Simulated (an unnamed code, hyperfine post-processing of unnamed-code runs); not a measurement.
# LiMnP2O7: paramagnetic NMR shifts, part 2 of 2

Wanted: contact shifts and dipolar anisotropies of 7Li, 31P and 17O in paramagnetic LiMnP2O7 at 320 K.

DFT, PBEsol+U, plane-wave PAW, default files, collinear spin, scalar-relativistic.

So far. Step 2 (Saturated spin state): Spin density in the ac plane at fractional y = 0.983, with atoms of Mn and O and Li within 0.2 Å of it.

## (3) Reversing single moments

Above the ordering point the moments are not free: their couplings set the Weiss constant, which scales every shift. Reversing one ion measures these couplings, and shows at once how much of each shift that ion sends.

input.yaml

```yaml
crystal:
  lattice:
    - [4.9767936174, 0.0, 0.0]
    - [-1.672738184, 6.5535941016, 0.0]
    - [-0.5177561836, -0.5117962733, 8.1468966761]
  atoms:
    - { symbol: Mn, position: [0.0103187482, 0.0099372152, 0.9996233929], spin: -3.4 }
    - { symbol: Mn, position: [0.5073611112, 0.5001715759, 0.4994245023], spin: 3.4 }
    - { symbol: P, position: [0.4618906517, 0.8399471681, 0.2272232358] }
    - { symbol: P, position: [0.8701151756, 0.2483621651, 0.3034072216] }
    - { symbol: P, position: [0.1478049499, 0.7597707941, 0.6935475422] }
    - { symbol: P, position: [0.547721475, 0.161712921, 0.7675828618] }
    - { symbol: O, position: [0.5936806457, 0.7810857824, 0.0769467827] }
    - { symbol: O, position: [0.941896575, 0.236715426, 0.1231299958] }
    - { symbol: O, position: [0.2094791622, 0.9322821018, 0.1936916589] }
    - { symbol: O, position: [0.6811632509, 0.392669677, 0.3205984942] }
    - { symbol: O, position: [0.3761007549, 0.6763261532, 0.3502486947] }
    - { symbol: O, position: [0.6939202771, 0.0156755539, 0.3371921707] }
    - { symbol: O, position: [0.1140979701, 0.2705157863, 0.4290288949] }
    - { symbol: O, position: [0.9139262303, 0.7258227176, 0.5604978368] }
    - { symbol: O, position: [0.3327585381, 0.9831708944, 0.6494861962] }
    - { symbol: O, position: [0.6431127991, 0.3336257657, 0.6525652941] }
    - { symbol: O, position: [0.3372173966, 0.6101623925, 0.6891904341] }
    - { symbol: O, position: [0.7913940163, 0.0708473219, 0.8157703868] }
    - { symbol: O, position: [0.0705202205, 0.7773674765, 0.8718043904] }
    - { symbol: O, position: [0.3897793092, 0.2230923763, 0.9064561775] }
    - { symbol: Li, position: [0.0683750056, 0.966532449, 0.4344609644] }
    - { symbol: Li, position: [0.4462937367, 0.5348932861, 0.923267871] }
magnetization:
  spin_polarized: true
kpoints:
  mp_grid: { grid: [5, 4, 3] }
scf:
  lower_state_search: "off"
  occupations: { method: fermi_dirac, width: 0.02 }
hamiltonian:
  xc: pbesol
  hubbard: [{ species: Mn, l: d, u_eff: 3.9 }]
output:
  efg:
    contact_densities: true
    quadrupole_moments_barn: { Mn: 0.33, O: -0.02558, Li: -0.0401 }
  forces: false
```

Started as:

```console
$ dft run input.yaml --threads 4 --pin off --max-ram 16384MiB --backend cpu --events-out ev --progress --plain --runs-dir out
```

The log of the run:

```text
[a pick of lines, long numbers rounded; other set-up, energy and force rows are left out]
[...]
atom   1  Mn V_zz =    -2.059958   η = 0.3416   by run symmetry: allowed   C_q = -16.4372 MHz
[...]
atom   2  Mn V_zz =    -5.444411   η = 0.0505   by run symmetry: allowed   C_q = -43.4429 MHz
[...]
atom   3  P  V_zz =    +5.141763   η = 0.4871   by run symmetry: allowed
[...]
atom   4  P  V_zz =    +6.584736   η = 0.2253   by run symmetry: allowed
[...]
atom   5  P  V_zz =    +5.855511   η = 0.3835   by run symmetry: allowed
[...]
atom   6  P  V_zz =    +5.276892   η = 0.2542   by run symmetry: allowed
[...]
atom   7  O  V_zz =    +8.282325   η = 0.4997   by run symmetry: allowed   C_q = -5.1228 MHz
[...]
atom   8  O  V_zz =   +10.102859   η = 0.5802   by run symmetry: allowed   C_q = -6.2488 MHz
[...]
atom   9  O  V_zz =   +10.226560   η = 0.4807   by run symmetry: allowed   C_q = -6.3253 MHz
[...]
atom  12  O  V_zz =   +12.491480   η = 0.4017   by run symmetry: allowed   C_q = -7.7263 MHz
[...]
atom  13  O  V_zz =    +8.955749   η = 0.3498   by run symmetry: allowed   C_q = -5.5393 MHz
[...]
atom  14  O  V_zz =    +8.870332   η = 0.3567   by run symmetry: allowed   C_q = -5.4865 MHz
[...]
atom  15  O  V_zz =   +12.328327   η = 0.6156   by run symmetry: allowed   C_q = -7.6253 MHz
[...]
atom  16  O  V_zz =   +10.755109   η = 0.2854   by run symmetry: allowed   C_q = -6.6523 MHz
[...]
atom  17  O  V_zz =    +9.564852   η = 0.5646   by run symmetry: allowed   C_q = -5.9161 MHz
[...]
atom  18  O  V_zz =   +10.948484   η = 0.2000   by run symmetry: allowed   C_q = -6.7719 MHz
[...]
atom  19  O  V_zz =    +9.759561   η = 0.5096   by run symmetry: allowed   C_q = -6.0365 MHz
[...]
atom  20  O  V_zz =    +8.255673   η = 0.5615   by run symmetry: allowed   C_q = -5.1063 MHz
[...]
atom  21  Li V_zz =    -0.182811   η = 0.6025   by run symmetry: allowed   C_q = +0.1773 MHz
[...]
atom  22  Li V_zz =    +0.277645   η = 0.7150   by run symmetry: allowed   C_q = -0.2692 MHz
[...]
Occupation matrices written to <dir>
```

Wall time 44 s (4 threads of Intel Xeon Platinum 8375C at 2.90GHz (Ice Lake), shared host); peak memory 1.9 GiB; 2.8 min of CPU time.

The parallel state has -18964.0764 eV at zero smearing. Each flip reverses one ion with all its periodic images. It gives an energy and, by half the change of the contact field, the share of that set of ions in each shift at 320 K (ppm; atoms of one site can get unlike shares):

| atom reversed | energy (eV) | change (meV) | Li(1) | Li(2) | P(1) | P(2) | P(3) | P(4) | O(1) |
| --- | --- | --- | --- | --- | --- | --- | --- | --- | --- |
| Mn1 | -18964.0650 | 11.5 | 77 | 114 | 3420 | 3720 | 3210 | 4550 | 12500 |
| Mn2 | -18964.0650 | 11.5 | 54 | 14 | 4200 | 8080 | 6740 | 4280 | 299 |

In mean-field theory Θ = ΔE (S + 1) / (6 S k_B), as a plain mean over the flips, not weighted by how often each ion occurs: Θ = 33 K. Couplings between an ion and its own images are missing, and in this cell images lie no farther than 1.2 times the shortest distance between magnetic ions, so couplings that may matter are lost and this Θ is not relied on. Θ = 0 is used for the shifts.

## (4) Cost against result

Spin transfer to the ligands hangs on how far the functional delocalises the open shell, so other levels show how much the fields depend on it.

Contact fields (T) with all moments parallel; times on 4 threads of Intel Xeon Platinum 8375C at 2.90GHz (Ice Lake), shared host. Each level takes the cutoff that its files ask for.

| level | moment (μB) | time | Li(1) | Li(2) | P(1) | P(2) | P(3) | P(4) |
| --- | --- | --- | --- | --- | --- | --- | --- | --- |
| PBEsol +U Mn 3.9 eV | 8.00 | 54 s | 0.0311 | 0.0304 | 1.82 | 2.81 | 2.37 | 2.10 |
| PBEsol +U Mn 3 eV | 8.00 | 45 s | 0.0323 | 0.0328 | 1.89 | 2.92 | 2.46 | 2.19 |
| r2SCAN +U Mn 1 eV | 8.00 | 96 s | 0.0263 | 0.0302 | 1.93 | 3.03 | 2.54 | 2.23 |

## (5) Scaling to the paramagnet

The shift is δ = B · g μB (S + 1) / (3 k_B (T − Θ)) with g = 2; at 320 K and Θ = 0 K one tesla gives 4198 ppm. The anisotropy is a sum over point dipoles on the Mn ions, scaled alike; on atoms bound to Mn, spin in their own p shell adds an anisotropy that this leaves out.

| site | nucleus | δ_iso (ppm) | with the calculated Θ | reduced anisotropy (ppm) | asymmetry |
| --- | --- | --- | --- | --- | --- |
| Li(1) | 7Li | 130 | 145 | -525 | 0.82 |
| Li(2) | 7Li | 128 | 143 | -543 | 0.41 |
| P(1) | 31P | 7620 | 8500 | -939 | 0.96 |
| P(2) | 31P | 11800 | 13200 | 1190 | 0.91 |
| P(3) | 31P | 9940 | 11100 | 1130 | 0.91 |
| P(4) | 31P | 8820 | 9850 | -961 | 0.91 |
| O(1) | 17O | 12800 | 14300 | 1950 | 0.29 |
| O(2) | 17O | -391 | -436 | 4370 | 0.11 |
| O(3) | 17O | -1660 | -1860 | 3840 | 0.03 |
| O(4) | 17O | 1390 | 1550 | 4140 | 0.13 |
| O(5) | 17O | 272 | 304 | 4300 | 0.07 |
| O(6) | 17O | 3740 | 4170 | -485 | 0.58 |
| O(7) | 17O | 20900 | 23300 | 2630 | 0.20 |
| O(8) | 17O | 20300 | 22700 | 2530 | 0.21 |
| O(9) | 17O | 3490 | 3890 | -467 | 0.22 |
| O(10) | 17O | 251 | 280 | 4420 | 0.08 |
| O(11) | 17O | 39 | 44 | 3710 | 0.13 |
| O(12) | 17O | -942 | -1050 | 4210 | 0.04 |
| O(13) | 17O | -34 | -37 | 4170 | 0.11 |
| O(14) | 17O | 16800 | 18800 | 2440 | 0.23 |

The reduced anisotropy is δ_zz − δ_iso, with zz the principal value farthest from δ_iso. The Weiss constant adds its own doubt: exchange couplings from semilocal functionals with a U can miss even their sign, and a Θ lower by 100 K would lower every shift by 24 %.

7Li MAS at 2.35 T (38.9 MHz), 30 kHz, 320 K; contact and dipolar shift alone, no orbital or quadrupolar part; lines under 1.5 % of the strongest are left out. NMR lines, with heights relative to the strongest:

| position (ppm) | label | intensity |
| --- | --- | --- |
| -643.7 | Li(2) -1 | 3.3 |
| -641.1 | Li(1) -1 | 3.8 |
| 127.7 | Li(2) centre | 100 |
| 130.4 | Li(1) centre | 99 |
| 899.2 | Li(2) +1 | 3.9 |
| 901.8 | Li(1) +1 | 4.0 |

31P MAS at 2.35 T (40.5 MHz), 30 kHz, 320 K; contact and dipolar shift alone, no orbital or quadrupolar part; lines under 1.5 % of the strongest are left out. Lines of the NMR spectrum (strongest = 100):

| position (ppm) | label | intensity |
| --- | --- | --- |
| 6141.1 | P(1) -2 | 2.8 |
| 6881.1 | P(1) -1 | 15 |
| 7344.8 | P(4) -2 | 3.0 |
| 7621.1 | P(1) centre | 100 |
| 8084.8 | P(4) -1 | 15 |
| 8361.1 | P(1) +1 | 16 |
| 8462.0 | P(3) -2 | 3.7 |
| 8824.7 | P(4) centre | 99 |
| 9101.1 | P(1) +2 | 2.7 |
| 9202.0 | P(3) -1 | 21 |
| 9564.7 | P(4) +1 | 16 |
| 9942.0 | P(3) centre | 88 |
| 10304.7 | P(4) +2 | 2.6 |
| 10326.5 | P(2) -2 | 4.1 |
| 10682.0 | P(3) +1 | 20 |
| 11066.5 | P(2) -1 | 22 |
| 11422.0 | P(3) +2 | 4.3 |
| 11806.5 | P(2) centre | 84 |
| 12546.5 | P(2) +1 | 21 |
| 13286.4 | P(2) +2 | 4.7 |

## (6) Summary of results

| Quantity | Value |
| --- | --- |
| spin of Mn | 2.00 |
| Weiss constant, mean field (rough, not used) | 33 K |
| 7Li contact shift at 320 K, Θ = 0 K | 130, 128 ppm |
| 31P contact shift at 320 K, Θ = 0 K | 7620, 11800, 9940, 8820 ppm |

What this shows: At 320 K the Mn moments shift 7Li on Li(1) by 130 ppm, 7Li on Li(2) by 128 ppm, 31P on P(1) by 7620 ppm, 31P on P(2) by 11800 ppm, 31P on P(3) by 9940 ppm and 31P on P(4) by 8820 ppm, scaled with a pure Curie law. No measured Weiss constant is at hand, and the one from single flips is too rough to scale with, so the shifts are given for a pure Curie law; each 30 K of Θ would move them by about 9 %. The calculated Θ of 33 K would multiply them by 1.12. Over the levels shown that keep the moment, the field at Li(1) runs from 0.0263 T (r2SCAN +U Mn 1 eV) to 0.0323 T (PBEsol +U Mn 3 eV). 1 further run of this session (trial settings, or flips that did not finish) is not shown. All this holds only well above the ordering temperature and the strongest exchange, neither of which is computed. The orbital (chemical) shift and the pseudocontact shift from g anisotropy are not included. For anions bound to the magnetic ion the point-dipole anisotropy lacks the spin in their own p orbitals, and their lines are broad and relax fast. On O(2), O(3), O(4), O(5), O(10) and O(11) and others total and valence fields differ by over a quarter of the total (by up to 41 times the total); that core part hangs on the functional and on the program's treatment of the cores, and where it exceeds the total neither size nor sign of the shift is settled. The dipole sum is for a spherical crystallite; bulk susceptibility, which broadens real lines, and quadrupolar couplings are left out.

[Logs are printed without paths, hosts, clocks, repeated set-up lines and the standing remarks that a program may print on its own settings, such as how far it seeks lower states.]

[Hosts, paths, dates, database ids (printed as entryN), source tags and the programs' standing remarks are cut or masked in the printed files.]
